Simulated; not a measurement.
# Li_i (8-fold void) in LiF (Fm-3m), charge −1

Aim: the structure, spin and electronic states of Li_i (8-fold void) in LiF (Fm-3m) with charge −1. The model is a cell of 54 host atoms with 1 Li put in.

Method: plane-wave PAW DFT, PBEsol and HSE06; relaxation and single points of a defect supercell at fixed charge in a uniform background.

## (1) Starting point

The cell holds 55 atoms: 28 Li and 27 F. Cell: a = 8.499 Å, b = 8.499 Å, c = 8.499 Å, α = 60.0°, β = 60.0°, γ = 60.0°. It derives from LiF (space group Fm-3m). Nearest the centre at fractional (0.083, 0.750, 0.750): Li55 at 0.00 Å, Li17 at 1.73 Å, F54 at 1.73 Å, F16 at 1.73 Å, F12 at 1.73 Å, Li5 at 1.73 Å, Li13 at 1.73 Å, Li35 at 1.73 Å. The cell carries charge −1.

As a file:

```xyz
55
Lattice="0.0000 6.0099 6.0099 6.0099 0.0000 6.0099 6.0099 6.0099 0.0000" Properties=species:S:1:pos:R:3 pbc="T T T"
Li    0.0000    0.0000    0.0000
F     2.0033    2.0033    2.0033
Li    2.0033    2.0033    0.0000
F     4.0066    4.0066    2.0033
Li    4.0066    4.0066    0.0000
F     6.0099    6.0099    2.0033
Li    2.0033    0.0000    2.0033
F     4.0066    2.0033    4.0066
Li    4.0066    2.0033    2.0033
F     6.0099    4.0066    4.0066
Li    6.0099    4.0066    2.0033
F     8.0132    6.0099    4.0066
Li    4.0066    0.0000    4.0066
F     6.0099    2.0033    6.0099
Li    6.0099    2.0033    4.0066
F     8.0132    4.0066    6.0099
Li    8.0132    4.0066    4.0066
F    10.0165    6.0099    6.0099
Li    0.0000    2.0033    2.0033
F     2.0033    4.0066    4.0066
Li    2.0033    4.0066    2.0033
F     4.0066    6.0099    4.0066
Li    4.0066    6.0099    2.0033
F     6.0099    8.0132    4.0066
Li    2.0033    2.0033    4.0066
F     4.0066    4.0066    6.0099
Li    4.0066    4.0066    4.0066
F     6.0099    6.0099    6.0099
Li    6.0099    6.0099    4.0066
F     8.0132    8.0132    6.0099
Li    4.0066    2.0033    6.0099
F     6.0099    4.0066    8.0132
Li    6.0099    4.0066    6.0099
F     8.0132    6.0099    8.0132
Li    8.0132    6.0099    6.0099
F    10.0165    8.0132    8.0132
Li    0.0000    4.0066    4.0066
F     2.0033    6.0099    6.0099
Li    2.0033    6.0099    4.0066
F     4.0066    8.0132    6.0099
Li    4.0066    8.0132    4.0066
F     6.0099   10.0165    6.0099
Li    2.0033    4.0066    6.0099
F     4.0066    6.0099    8.0132
Li    4.0066    6.0099    6.0099
F     6.0099    8.0132    8.0132
Li    6.0099    8.0132    6.0099
F     8.0132   10.0165    8.0132
Li    4.0066    4.0066    8.0132
F     6.0099    6.0099   10.0165
Li    6.0099    6.0099    8.0132
F     8.0132    8.0132   10.0165
Li    8.0132    8.0132    8.0132
F    10.0165   10.0165   10.0165
Li    9.0148    5.0082    5.0082
```

Known beforehand: the electronic dielectric constant, 2.09, and the static one, 9.46, from a response run on this crystal (DFPT, PBEsol) at that run's own cell.

The cell's shortest repeat is 8.5 Å.

## (2) Relaxing the atoms, PBEsol

Random displacements of about 0.05 Å break the site symmetry at the start, so that the relaxation can reach a distorted minimum if there is one. Forces are taken at one point at (¼, ¼, ¼). The cell holds 1 electron more than the neutral one, with a uniform background that keeps it neutral on the whole.

qm1.relax/input.yaml reads:

```yaml
crystal:
  lattice:
    - [0.0, 2.00329385, 2.00329385]
    - [2.00329385, 0.0, 2.00329385]
    - [2.00329385, 2.00329385, 0.0]
  atoms:
    - { symbol: Li, position: [0.0, 0.0, 0.0] }
    - { symbol: F, position: [0.5, 0.5, 0.5] }
  supercell: [3, 3, 3]
  defects: [{ interstitial: { symbol: Li, position: [0.083333, 0.75, 0.75] } }]
total_charge: -1
basis:
  ecutwfc: 420
  xc_grid: 2
hamiltonian:
  xc: pbesol
  pseudopotentials: { kind: paw, paw: { folder: soft_1 }, xc_functional: pbe }
kpoints:
  mp_grid: { grid: [1, 1, 1], shift: [0.25, 0.25, 0.25] }
scf:
  occupations: { method: fixed }
  max_iter: 80
output:
  forces: true
  charged_corrections:
    epsilon: 2.09
    static_epsilon: 9.46
    defect_position: [0.083333, 0.75, 0.75]
relax:
  f_tol: 0.02
  max_steps: 60
  random_displacement: { amplitude: 0.05, seed: 2152 }
checkpoint:
  write: "../qm1.relax.run"
  compress: false
  write_wavefunctions: true
  write_every: 100000
```

Command:

```sh
$ dft run input.yaml --threads 8 --pin off --max-ram 18841MiB --backend cpu --events-out ev --progress --plain --runs-dir out
```

Numbers of over 12 decimals in the logs are rounded to 6 here.

Output:

```text
[... repeated set-up lines and file paths are left out, and long positions are rounded to six places ...]
Engine: dft, aarch64-unknown-linux-gnu
Pseudopotentials: kind: paw
Pseudopotential: Li, paw, valence charge 3, recommended cutoff 420 eV (normal), soft_1/Li.paw
Pseudopotential: F, paw, valence charge 7, recommended cutoff 420 eV (normal), soft_1/F.paw
Functional definition: PBEsol
  exchange = pbesol_x
  correlation = pbesol_c
Crystal: 55 atoms, lattice volume = 434.138 Å³
Basis set: ecut = 420 eV, 8441 PW (Γ), exchange–correlation on 120×120×120 points (8 copies of the dense FFT grid, shifted against one another)
Bands: 192, of which v1, the nominal top of the filled ones, is band 137 counted from 1 (136 counted from 0)
Symmetry: 1 space group operations
k-points: 1
Non-local potential: Li, projectors of the file, l = 0: 3, l = 1: 2, l = 2: 1
Non-local potential: F, projectors of the file, l = 0: 2, l = 1: 2, l = 2: 1
PAW form: soft (Blöchl's): semilocal exchange-correlation on the pseudo side does not see the compensation charge
PAW frozen core: F, regenerated for the run's functional, and the local potential with it (the file was generated under x = pbe(κ = 0.804, μ = 0.219515), c = pbe(β = 0.066725))
PAW one-centre angular grid: Li, 110 points (default); XC on 64 Gauss nodes
PAW one-centre angular grid: F, 110 points (default); XC on 64 Gauss nodes
Initial density: superposition of atomic densities (chi_scale 0.1, normalization cell, long waves kept (reshape's long-wave potential 0.25 eV rms))
Initial wavefunctions: pseudopotential atomic-orbital guess
Functional: x = pbesol(κ = 0.804, μ = 0.123457), c = pbesol(β = 0.046)
SCF iter   1: F=—  HF=-27363.625206 eV  |F-HF|=—  |Δ(HF+E_count)|=         —  Δρ=7.44e-2  dr2=1.81e1  ethr=3.10e-3  ⟨swp⟩=5.0  Hψ=720  notcnv=0  defer=50
preconditioner: auto → Resta (q_TF=auto, 2.527 Å⁻¹)  ε∞=3.4  [insulator: Δε(μ)=0.721 eV  Ē_g=14.856 eV  n_scr=112 (ndim 8)  ℏωp=22.8 eV  f_vac=0.000  ε∞_Penn≈3.4]
SCF iter   2: F=—  HF=-27361.830025 eV  |F-HF|=—  |Δ(HF+E_count)|=    1.80e0  Δρ=3.51e-2  dr2=3.05e0  ethr=3.10e-3  ⟨swp⟩=2.0  Hψ=290  notcnv=0  defer=47
SCF iter   3: F=—  HF=-27362.247394 eV  |F-HF|=—  |Δ(HF+E_count)|=   4.17e-1  Δρ=1.49e-2  dr2=6.74e-1  ethr=1.11e-3  ⟨swp⟩=2.0  Hψ=204  notcnv=0  defer=51
SCF iter   4: F=—  HF=-27362.282138 eV  |F-HF|=—  |Δ(HF+E_count)|=   3.47e-2  Δρ=2.26e-3  dr2=1.51e-2  ethr=2.46e-4  ⟨swp⟩=3.0  Hψ=232  notcnv=0  defer=53
SCF iter   5: F=—  HF=-27362.290999 eV  |F-HF|=—  |Δ(HF+E_count)|=   8.86e-3  Δρ=1.31e-3  dr2=4.20e-3  ethr=5.52e-6  ⟨swp⟩=2.0  Hψ=255  notcnv=0  defer=53
SCF iter   6: F=—  HF=-27362.291573 eV  |F-HF|=—  |Δ(HF+E_count)|=   5.74e-4  Δρ=3.51e-4  dr2=2.49e-4  ethr=1.53e-6  ⟨swp⟩=2.0  Hψ=302  notcnv=0  defer=53
SCF iter   7: F=—  HF=-27362.291729 eV  |F-HF|=—  |Δ(HF+E_count)|=   1.56e-4  Δρ=5.66e-5  dr2=7.72e-6  ethr=9.09e-8  ⟨swp⟩=2.0  Hψ=253  notcnv=0  defer=53
SCF iter   8: F=-27362.291741 eV  HF=-27362.291742 eV  |F-HF|=8.59e-7  |Δ(HF+E_count)|=   1.31e-5  Δρ=2.25e-5  dr2=1.29e-6  ethr=2.82e-9  ⟨swp⟩=3.0  Hψ=470  notcnv=0
SCF 1 converged in 8 iterations: F = -27362.291741 eV  dr2 = 1.29e-6
  greatest PAW one-centre occupation: 1.001 electrons in one spin orbital (limit 2), on the Li atom at site 54 (counted from 0), in its partial waves of l = 0
relax step   1: F+E_penalty+E_count = -27362.29174145 eV  Δ(F+E_penalty+E_count) = +0.000e0 eV  max|allowed force component| = 1.910e0 eV/Å  Δτ_max = 0.0000 Å  (8 SCF iters, dr2 threshold 1.00e-5 eV, accepted)
[... the SCF cycles and remarks between the steps are left out from here to the last step ...]
relax step   2: F+E_penalty+E_count = -27363.30006469 eV  Δ(F+E_penalty+E_count) = -1.008e0 eV  max|allowed force component| = 1.433e0 eV/Å  Δτ_max = 0.0850 Å  (5 SCF iters, dr2 threshold 1.00e-4 eV, accepted)
relax step   3: F+E_penalty+E_count = -27364.51913523 eV  Δ(F+E_penalty+E_count) = -1.219e0 eV  max|allowed force component| = 4.656e-1 eV/Å  Δτ_max = 0.2000 Å  (6 SCF iters, dr2 threshold 1.00e-4 eV, accepted)
relax step   4: F+E_penalty+E_count = -27364.71711663 eV  Δ(F+E_penalty+E_count) = -1.980e-1 eV  max|allowed force component| = 2.117e-2 eV/Å  Δτ_max = 0.1449 Å  (5 SCF iters, dr2 threshold 2.29e-5 eV, accepted)
relax step   5: F+E_penalty+E_count = -27364.71712388 eV  Δ(F+E_penalty+E_count) = -7.247e-6 eV  max|allowed force component| = 2.108e-2 eV/Å  Δτ_max = 0.0000 Å  (4 SCF iters, accepted)
relax step   6: F+E_penalty+E_count = -27364.72024870 eV  Δ(F+E_penalty+E_count) = -3.125e-3 eV  max|allowed force component| = 4.528e-2 eV/Å  Δτ_max = 0.0339 Å  (7 SCF iters, accepted)
relax step   7: F+E_penalty+E_count = -27364.78450859 eV  Δ(F+E_penalty+E_count) = -6.426e-2 eV  max|allowed force component| = 2.762e-1 eV/Å  Δτ_max = 0.1928 Å  (8 SCF iters, dr2 threshold 2.03e-6 eV, accepted)
relax step   8: F+E_penalty+E_count = -27364.94868306 eV  Δ(F+E_penalty+E_count) = -1.642e-1 eV  max|allowed force component| = 4.881e-1 eV/Å  Δτ_max = 0.1969 Å  (6 SCF iters, dr2 threshold 7.63e-5 eV, accepted)
relax step   9: F+E_penalty+E_count = -27364.98958973 eV  Δ(F+E_penalty+E_count) = -4.091e-2 eV  max|allowed force component| = 8.132e-1 eV/Å  Δτ_max = 0.1978 Å  (7 SCF iters, dr2 threshold 1.00e-4 eV, accepted)
relax step  10: F+E_penalty+E_count = -27365.15715424 eV  Δ(F+E_penalty+E_count) = -1.676e-1 eV  max|allowed force component| = 4.053e-1 eV/Å  Δτ_max = 0.1146 Å  (6 SCF iters, dr2 threshold 1.00e-4 eV, accepted)
relax step  11: F+E_penalty+E_count = -27365.22010377 eV  Δ(F+E_penalty+E_count) = -6.295e-2 eV  max|allowed force component| = 2.096e-1 eV/Å  Δτ_max = 0.2000 Å  (5 SCF iters, dr2 threshold 4.08e-5 eV, accepted)
relax step  12: F+E_penalty+E_count = -27365.23962438 eV  Δ(F+E_penalty+E_count) = -1.952e-2 eV  max|allowed force component| = 9.907e-2 eV/Å  Δτ_max = 0.0233 Å  (5 SCF iters, dr2 threshold 1.09e-5 eV, accepted)
relax step  13: F+E_penalty+E_count = -27365.32127266 eV  Δ(F+E_penalty+E_count) = -8.165e-2 eV  max|allowed force component| = 1.700e-1 eV/Å  Δτ_max = 0.2000 Å  (8 SCF iters, dr2 threshold 2.19e-6 eV, accepted)
relax step  14: F+E_penalty+E_count = -27365.28237617 eV  Δ(F+E_penalty+E_count) = +3.890e-2 eV  max|allowed force component| = 3.687e-1 eV/Å  Δτ_max = 0.1948 Å  (7 SCF iters, dr2 threshold 6.46e-6 eV, rejected (line search))
relax step  15: F+E_penalty+E_count = -27365.37719223 eV  Δ(F+E_penalty+E_count) = -5.592e-2 eV  max|allowed force component| = 6.673e-2 eV/Å  Δτ_max = 0.0974 Å  (8 SCF iters, accepted)
relax step  16: F+E_penalty+E_count = -27365.40243999 eV  Δ(F+E_penalty+E_count) = -2.525e-2 eV  max|allowed force component| = 3.053e-2 eV/Å  Δτ_max = 0.1000 Å  (7 SCF iters, dr2 threshold 6.86e-7 eV, accepted)
SCF iter   1: F=—  HF=-27365.409839 eV  |F-HF|=—  |Δ(HF+E_count)|=         —  Δρ=2.33e-3  dr2=4.03e-2  ethr=1.62e-4  ⟨swp⟩=5.0  Hψ=333  notcnv=0  defer=50
SCF iter   2: F=—  HF=-27365.404139 eV  |F-HF|=—  |Δ(HF+E_count)|=   5.70e-3  Δρ=1.10e-3  dr2=3.47e-3  ethr=1.47e-5  ⟨swp⟩=2.0  Hψ=204  notcnv=0  defer=52
SCF iter   3: F=—  HF=-27365.404131 eV  |F-HF|=—  |Δ(HF+E_count)|=   7.44e-6  Δρ=4.03e-4  dr2=4.08e-4  ethr=1.27e-6  ⟨swp⟩=2.0  Hψ=235  notcnv=0  defer=51
SCF iter   4: F=—  HF=-27365.404156 eV  |F-HF|=—  |Δ(HF+E_count)|=   2.51e-5  Δρ=1.33e-4  dr2=5.25e-5  ethr=1.49e-7  ⟨swp⟩=2.0  Hψ=233  notcnv=0  defer=47
SCF iter   5: F=—  HF=-27365.404676 eV  |F-HF|=—  |Δ(HF+E_count)|=   5.20e-4  Δρ=2.36e-5  dr2=1.67e-6  ethr=1.92e-8  ⟨swp⟩=2.0  Hψ=195  notcnv=0  defer=47
SCF iter   6: F=—  HF=-27365.404677 eV  |F-HF|=—  |Δ(HF+E_count)|=   5.55e-7  Δρ=1.56e-5  dr2=6.07e-7  ethr=6.08e-10  ⟨swp⟩=2.0  Hψ=268  notcnv=0  defer=47
SCF iter   7: F=-27365.404677 eV  HF=-27365.404677 eV  |F-HF|=6.59e-9  |Δ(HF+E_count)|=   1.14e-7  Δρ=2.94e-6  dr2=2.14e-8  ethr=3.65e-11  ⟨swp⟩=2.0  Hψ=586  notcnv=0
SCF 17 converged in 7 iterations: F = -27365.404677 eV  dr2 = 2.14e-8
relax step  17: F+E_penalty+E_count = -27365.40467662 eV  Δ(F+E_penalty+E_count) = -2.237e-3 eV  max|allowed force component| = 7.445e-3 eV/Å  Δτ_max = 0.0293 Å  (7 SCF iters, accepted)
NSCF: frozen V_eff on 1 k-points
the band table was solved once a step of the walk had ended and its energy, with any forces and stress, was formed, with the checks that follow a solve (912 applications of the Hamiltonian). They found nothing against the state; [...]
SCF converged after 7 iterations
Free energy (F): -27365.404677 eV
Harris-Foulkes:  -27365.404677 eV  (|F-HF|=6.59e-9)
Internal energy: -27365.404677 eV  (E = F + TS)
E sigma→0 (E₀):  -27365.404677 eV
Fermi energy:    9.373876 eV
--- Per-component energies (eV) ---
  E_band       = -3182.405023
  E_kinetic    = 5874.407714
  E_local      = -17800.759666  (includes V_loc(G=0)·N_el)
  E_nonlocal   = 1826.713253
  E_hartree    = 6187.288897
  E_xc         = -2339.709593
  E_vxc        = -3023.310221  (∫ρ·V_xc dr)
  E_paw        = -5991.100605  (= ΣΔE_a)
  E_vpaw       = -2434.059498  (= ΣTr[D̂ρ^β])
  E_aug_tail   = 0.026494  (compensation charges beyond the density's cutoff)
  E_ewald      = -15123.417123
  E_core_change = 1.145952  (= ΣΔE_core)
  E_smearing   = -0.000000  (= −TS)
  E_closure    = -0.000000  (closes the sum)
  E_deformation_potential = -16.159297  (in the stress; not in F)
  Σ components = -27365.404677   (vs F -27365.404677, Δ=0.00e0)
--- Forces (eV/Å), atoms counted from 1 ---
  atom   1  Li    -0.00366384    -0.00055053    -0.00067235
  atom   2  F     -0.00049328     0.00005113     0.00019323
  [... 2 atoms left out ...]
  atom   5  Li     0.00005819    -0.00293570     0.00121028
  [... 6 atoms left out ...]
  atom  12  F      0.00233637     0.00106441     0.00225067
  atom  13  Li    -0.00006604     0.00119621    -0.00283482
  [... 2 atoms left out ...]
  atom  16  F      0.00180955     0.00290281     0.00200922
  atom  17  Li     0.00059233     0.00059999     0.00115784
  atom  18  F     -0.00188762    -0.00053527    -0.00085337
  [... 16 atoms left out ...]
  atom  35  Li    -0.00139287    -0.00205764    -0.00157436
  [... 12 atoms left out ...]
  atom  48  F     -0.00510724    -0.00198452    -0.00455946
  [... 5 atoms left out ...]
  atom  54  F      0.00744616     0.00501249     0.00523754
  atom  55  Li     0.00020802    -0.00095005    -0.00137239
  max |Σ_I F_I| component: 7.14e-5 eV/Å
--- Charged-cell corrections in eV (Makov–Payne, q = -1.000 e, ε = 9.460) ---
  F (periodic)     = -27365.404677  (uncorrected; the corrections below are reported, never added to it)
  E_corr1          = +0.290309  (monopole, q²α_M/2εL)
  F Makov-Payne    = -27365.114367  (F + E_corr1; no measured alignment; for a localised charge, not one spread in a band: unchecked)
  no potential alignment in this run, which stands beside a crystal: run the host's input off dft write-host-input, and read the two finished runs by dft place-levels (neither reads a slab, a wire or a sheet, whose cell leaves a vacuum)
--- Band table (eV) ---
  k-point 0: bands = ["-39.1793", "-39.1688", "-39.1545", "-39.1541", [... 184 left out ...] "18.8601", "18.8617", "19.0088", "19.0097"]
--- Relaxed structure (17 steps of the walk, 16 accepted, 0 SCFs on fresh bases) ---
  F+E_penalty+E_count = -27365.40467662 eV   max|allowed force component| = 7.445e-3 eV/Å
  atoms:
    - { symbol: Li, position: [0.002091, 0.002914, 0.002762] }
    - { symbol: F, position: [0.169856, 0.167682, 0.167532] }
    [... 2 atoms left out ...]
    - { symbol: Li, position: [-0.001433, 0.022780, 0.664271] }
    [... 6 atoms left out ...]
    - { symbol: F, position: [0.192164, 0.506322, 0.858234] }
    - { symbol: Li, position: [-0.001432, 0.664415, 0.022632] }
    [... 2 atoms left out ...]
    - { symbol: F, position: [0.192106, 0.858414, 0.506154] }
    - { symbol: Li, position: [-0.049063, 0.616349, 0.616229] }
    - { symbol: F, position: [0.172089, 0.838233, 0.838063] }
    [... 16 atoms left out ...]
    - { symbol: Li, position: [0.357255, 0.664168, 0.664040] }
    [... 12 atoms left out ...]
    - { symbol: F, position: [0.811685, 0.478090, 0.829426] }
    [... 5 atoms left out ...]
    - { symbol: F, position: [0.840119, 0.857785, 0.857635] }
    - { symbol: Li, position: [0.053770, 0.719059, 0.718903] }
```

The job ended after 27 s (8 threads of Arm Neoverse V2, shared host; peak memory 0.83 GiB; 2.9 min of CPU time).

The steps of the relaxation:

```csv
step,energy less that of the first step (eV),largest force component (eV/Å)
1,0.0000,1.9100
2,-1.0083,1.4326
3,-2.2274,0.4656
4,-2.4254,0.0212
5,-2.4254,0.0211
6,-2.4285,0.0453
7,-2.4928,0.2762
8,-2.6569,0.4881
9,-2.6978,0.8132
10,-2.8654,0.4053
11,-2.9284,0.2096
12,-2.9479,0.0991
13,-3.0295,0.1700
14,-2.9906,0.3687
15,-3.0855,0.0667
16,-3.1107,0.0305
17,-3.1129,0.0074
```

Relaxation step 14 was tried and not accepted.

The atoms that moved most (Å, from the sites as typed, ahead of the random displacement, the mean shift of all atoms taken out):

```csv
atom,dx,dy,dz,length
Li17,-0.601,-0.599,-0.599,1.038
Li55,-0.368,-0.365,-0.365,0.634
F12,0.193,0.302,0.190,0.406
F16,0.193,0.189,0.302,0.405
F54,0.298,0.186,0.186,0.398
F10,-0.267,-0.156,-0.156,0.347
F48,-0.150,-0.154,-0.263,0.340
F52,-0.150,-0.263,-0.154,0.340
```

The largest force component ends at 0.0074 eV/Å, within the tolerance of 0.02 eV/Å. The energy fell by 3.11 eV, counted from the randomly displaced start.

Neighbours of Li55 at the end:

```csv
atom,distance (Å)
F16,1.783
F12,1.783
F54,1.785
Li17,2.139
Li35,2.214
Li5,2.215
Li13,2.215
F18,2.475
```

(Continued in part 2 of 2.)

[Logs are printed without paths, hosts, clocks, repeated set-up lines and the standing remarks that a program may print on its own settings, such as how far it seeks lower states.]

[Hosts, paths, dates, database ids (printed as entryN), source tags and the programs' standing remarks are cut or masked in the printed files.]

[A defect's name tells the site on which it was built; relaxed atoms can leave that site.]

[For some hosts the program warned that the k-mesh of the response run may be too coarse for force constants and the static dielectric constant; such warnings are not shown here.]
